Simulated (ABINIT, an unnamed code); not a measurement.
Two runs on HgS (P3_221).

```
Hg S
1.0
     4.43071    0.00000    0.00000
    -2.21535    3.83711    0.00000
     0.00000    0.00000    9.74559
Hg S
3 3
Direct
  0.24155 0.00000 0.66667
  0.75845 0.75845 0.00000
  0.00000 0.24155 0.33333
  0.54349 0.00000 0.16667
  0.45651 0.45651 0.50000
  0.00000 0.54349 0.83333
```

The cell and positions are those that the Materials Project relaxed with its own functionals (PBE, PBE+U or r2SCAN), kept fixed. Spin-orbit coupling is left out unless a run names it.

The first (ABINIT, G0W0 on PBE, norm-conserving files, 3×3×2 mesh, 240 bands, screening to 141.5 eV, Godby-Needs plasmon pole) moved the gap on the mesh from 1.69 eV to 2.76 eV.

What gap does the second give (unnamed code, G0W0 on PBE, norm-conserving files, 3×3×2 mesh, 240 bands, screening to 141.5 eV, Godby-Needs plasmon pole)?

2.79 eV, that is +0.03 eV from the first. The unnamed code solves the quasiparticle equation, where the first program linearises it; linearised, the unnamed code gives 2.796 eV. The starting gaps are 1.689 eV and 1.682 eV, so the corrections differ by +0.036 eV. No run here separates the causes.

In the G0W0 run levels were corrected at 2 k points alone, so a gap called «on the mesh» is the least over those, and an edge elsewhere would be missed.

The 3×3×2 mesh is coarse for this cell (its supercell is 13 Å along the shortest edge). The RPA ε∞ on it, from the PBE start, is 6.04 and 7.65; such meshes misread the long-range screening, most where the gap is narrow.

Measured cost of this study's runs, whether or not they are used above (PBE, HgS, 6 atoms), on shared hosts:

| program | run | k-mesh | cutoff | bands | empty bands | screening cutoff | frequencies | hardware | wall time |
| --- | --- | --- | --- | --- | --- | --- | --- | --- | --- |
| unnamed code | G0W0 | 3×3×2 | 789.1 eV | – | 201 | 141.5 eV | plasmon pole | 16 threads of AMD EPYC 7R43 (Zen 3) | 19 s |

Each time is that of one step. Some steps read the files of earlier runs, which need not all be listed here.

[Paths, hosts, dates, memory and timing lines, banners, echoed tables and standing remarks are left out of the program output.]

[Logs are printed without paths, hosts, clocks, repeated set-up lines and the standing remarks that a program may print on its own settings, such as how far it seeks lower states.]

[Runs of the session that timed out or met a known fault of the program may be left out.]

[Hosts, paths, dates, database ids (printed as entryN), source tags and the programs' standing remarks are cut or masked in the printed files.]

[G0W0 gaps are taken among the corrected bands and points alone; a level outside them can change the order at an edge.]

[Where the unnamed code stands beside ABINIT at settings called matched, ABINIT's density can come from a denser mesh and the files from another edition; pairs whose starting gaps differed by over 0.03 eV were left out, so agreement reads better than it is.]
